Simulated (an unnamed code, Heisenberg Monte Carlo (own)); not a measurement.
**From J_ij to an ordering temperature, by hand: EuCuAs**

Given the computed couplings of EuCuAs, work out by hand what they imply, and check the program's own numbers.

Calculated with the unnamed code; PBEsol with U = 6 eV on Eu f; plane-wave spin-polarised DFT, collinear, default PAW files, exchange couplings from one run's states.

In doubt: couplings from runs with rigid moments are approximate, which bears on exchange couplings and what follows from them.

## 1. Set-up

Symmetry: P6_3/mmc, No. 194, hexagonal system. The conventional cell has a = 4.199 Å, b = 4.199 Å, c = 8.334 Å, α = 90.00°, β = 90.00°, γ = 120.00°. Nearest to Eu lie 6 As at 3.20 Å and 6 Cu at 3.20 Å. Nearest to Cu lie 3 As at 2.42 Å and 6 Eu at 3.20 Å. As has 3 Cu at 2.42 Å and 6 Eu at 3.20 Å nearest. Farther neighbours are not listed.

Structure file:

```cif
data_structure
_symmetry_space_group_name_H-M 'P6_3/mmc'
_symmetry_Int_Tables_number 194
_cell_length_a 4.1988
_cell_length_b 4.1988
_cell_length_c 8.3340
_cell_angle_alpha 90.000
_cell_angle_beta 90.000
_cell_angle_gamma 120.000
_cell_volume 127.24
loop_
_atom_site_label
_atom_site_type_symbol
_atom_site_symmetry_multiplicity
_atom_site_Wyckoff_symbol
_atom_site_fract_x
_atom_site_fract_y
_atom_site_fract_z
_atom_site_occupancy
Eu1 Eu 2 a 0.00000 0.00000 0.50000 1
Cu1 Cu 2 d 0.66667 0.33333 0.25000 1
As1 As 2 c 0.33333 0.66667 0.25000 1
```

## 2. Given

Input file input.yaml:

```yaml
crystal:
  lattice:
    - [4.1987926088, 0.0, 0.0]
    - [-2.0993963044, 3.6362610644, 0.0]
    - [0.0, 0.0, 8.33399635]
  atoms:
    - { symbol: Eu, position: [0.0, 0.0, 0.5], spin: 6.9 }
    - { symbol: Eu, position: [0.0, 0.0, 0.0], spin: 6.9 }
    - { symbol: Cu, position: [0.66666667, 0.33333333, 0.25] }
    - { symbol: Cu, position: [0.33333333, 0.66666667, 0.75] }
    - { symbol: As, position: [0.33333333, 0.66666667, 0.25] }
    - { symbol: As, position: [0.66666667, 0.33333333, 0.75] }
magnetization:
  spin_polarized: true
kpoints:
  mp_grid: { grid: [10, 10, 4] }
  band_path:
    path:
      - [0.0, 0.0, 0.0]
      - [0.5, 0.0, 0.0]
      - [0.3333333333, 0.3333333333, 0.0]
      - [0.0, 0.0, 0.0]
      - [0.0, 0.0, 0.5]
      - [0.5, 0.0, 0.5]
      - [0.3333333333, 0.3333333333, 0.5]
    npoints: 11
hamiltonian:
  xc: pbesol
  hubbard:
    sites: [{ species: Eu, l: f, u_eff: 6.0 }]
    projectors: ortho-atomic
scf:
  occupations: { method: fermi_dirac, width: 0.1 }
  lower_state_search: "off"
output:
  write_bands: true
  eigenstates:
    nscf_kmesh: { grid: [10, 10, 6] }
    top_band: c153
    exchange_couplings: { magnetic: [{ species: Eu }] }
checkpoint:
  read: ground.run
```

Command:

```
> dft run input.yaml --threads 4 --pin off --max-ram 15360MiB --backend cpu --events-out ev --progress --plain --runs-dir out
```

Numbers of over 12 decimals in the logs are rounded to 6 here.

Log:

```text
[...]
k-point 1 ↑: bands = [... 47 lower, 10.9652, 10.9652, 10.9829, 10.9829, 10.9896, 10.9903, 11.4830, 12.2154, ... 15 higher]
  k-point 2 ↑: bands = [... 47 lower, 10.9728, 10.9728, 10.9728, 10.9900, 10.9900, 11.0816, 11.0816, 12.5840, ... 15 higher]
  k-point 41 ↓: bands = [... 47 lower, 16.5479, 17.3914, 17.3914, 17.5156, 17.5156, 18.4520, 18.4520, 18.9792, ... 15 higher]
Occupation matrices written to <dir>
[key lines of the parts left out:]
SCF converged after 2 iterations
Magnetization: 14.0510 μB (58.0255 up, 43.9745 down)
Free energy (F): -40136.877502 eV
Fermi energy:    12.659338 eV
```

The job ended after 25 min (4 threads of Arm Neoverse V1, shared host; peak memory 5.2 GiB; 1.7 h of CPU time).

This run about the ferromagnetic state, at constrained moments, gave the couplings below. The convention is E = −Σ J_ij e_i·e_j over ordered pairs of unit vectors, so every pair counts twice and J > 0 favours parallel moments. The Eu atoms that carry the moments see the same couplings, so one of them stands for all; s is +1 for neighbours whose moment is parallel in this state and −1 for opposed ones.

| distance (Å) | neighbours z | s | J (meV) |
| --- | --- | --- | --- |
| 4.17 | 2 | +1 | 0.351 |
| 4.20 | 6 | +1 | 0.528 |
| 5.92 | 12 | +1 | 0.0101 |
| 7.27 | 6 | +1 | -0.0151 |
| 8.33 | 2 | +1 | 0.0206 |
| 8.38 | 12 | +1 | 0.0608 |
| 8.40 | 6 | +1 | 0.0376 |

Shells beyond 8.40 Å are left out: from this cut on the running sum stays, over the next shells, within 2.5 % of the sum out to 11.8 Å, so closeness to the program's value is partly built in; the exercise shows the formula.

## 3. Mean-field temperature

Replace the neighbours of one spin by their thermal mean, ⟨e_j⟩ = s_j m ẑ. Since each pair enters the energy twice, the spin feels E = −h e_z with h = 2 J₀ m and J₀ = Σ z s J. A classical unit vector in this field has m = L(h/k_BT), and the Langevin function starts as L(x) ≈ x/3. A solution with m ≠ 0 first appears where 2 J₀/(3 k_BT) = 1.

| distance (Å) | z × s × J | term (meV) | running J₀ (meV) | 2 J₀/3k_B (K) |
| --- | --- | --- | --- | --- |
| 4.17 | 2 × (+1) × (0.351) | 0.702 | 0.702 | 5.43 |
| 4.20 | 6 × (+1) × (0.528) | 3.17 | 3.87 | 29.9 |
| 5.92 | 12 × (+1) × (0.0101) | 0.121 | 3.99 | 30.9 |
| 7.27 | 6 × (+1) × (-0.0151) | -0.0906 | 3.90 | 30.2 |
| 8.33 | 2 × (+1) × (0.0206) | 0.0412 | 3.94 | 30.5 |
| 8.38 | 12 × (+1) × (0.0608) | 0.730 | 4.67 | 36.1 |
| 8.40 | 6 × (+1) × (0.0376) | 0.226 | 4.90 | 37.9 |

With k_B = 0.08617 meV/K: T = 2 × 4.897 / (3 × 0.08617) = 37.9 K. The program, summing all shells, gives 38.7 K.

## 4. Energies of other orders

The energy of a collinear order is −Σ z s J a spin, with the signs s of that order. Summed by program over every pair out to 11.8 Å, against the free energies of self-consistent runs at a smearing of 0.1 eV (meV a magnetic atom, above «ferro ++»; q in fractions of the reciprocal vectors of the smallest cell):

| typed order | from the couplings | self-consistent | largest moment (μB) |
| --- | --- | --- | --- |
| antiferro q=(0,0,1/2) +−+− | 1.62 | 1.66 | 6.91 |
| antiferro +− | 3.25 | 3.37 | 6.92 |
| antiferro q=(0,1/2,0) +−+− | 5.29 | 5.54 | 6.91 |
| antiferro q=(0,1/2,0) +−−+ | 6.27 | 6.40 | 6.91 |

## 5. What came out

```
J₀ from the table                     : 4.90 meV
mean-field temperature by hand        : 37.9 K
mean-field temperature of the program : 38.7 K
```

What this shows: The table gives J₀ = 4.90 meV and a mean-field temperature of 37.9 K, 2.1 % from the program's value. Summed by distance, the neighbours at 4.20 Å support the order most, with 3.17 meV. The couplings miss the energies of the other orders by up to 4 %; leaving out the last 1 Å of pairs moves the sums by up to 0.147 meV. Fluctuations lower the estimate: 30.9 K by Tyablikov, 29.4 K by Monte Carlo (own code), smoothed heat-capacity peak and 32.8 K by its susceptibility peak, against 38.7 K in mean field. The measured 14.5 K (Neel temperature of Eu helical order; “Weyl metallic state induced by helical magnetic order” (2023, arxiv:2305.00295)) is not set against the computed temperatures: the state computed is of another kind than the measured one, or its couplings lead away from it.

**Limits.** In sibling runs with other settings (the kind of rotation and the Hubbard U; 1 of 2 at rigid moments) the mean-field temperature, where this order stays the lowest by its couplings, runs from 30.4 to 191 K. This exercise is set only for crystals whose listed pairs give the program's mean-field value within 4 %, so that agreement is no test of the method. Temperatures are for classical spins of fixed length. Couplings of f moments are uncertain: rigid ones can be several times the constrained ones, and both can miss. The cell is a computed entry of a database, at its computed volume; whether it is the phase that this substance takes at low temperature was not checked, so the results belong to this structure alone. The program's own search for lower states was off in the run that this rests on. The 4f shell is half filled, so it carries no orbital moment to first order.

[Logs and program files are shortened in this print: banners, set-up blocks, solver, clock and traceback lines can be left out without a mark of their own.]

[Logs are printed without paths, hosts, clocks, repeated set-up lines and the standing remarks that a program may print on its own settings, such as how far it seeks lower states.]

[Hosts, paths, dates, database ids (printed as entryN), source tags and the programs' standing remarks are cut or masked in the printed files.]

[Where a cell is said to come from a database of computed structures, the database is the Materials Project.]
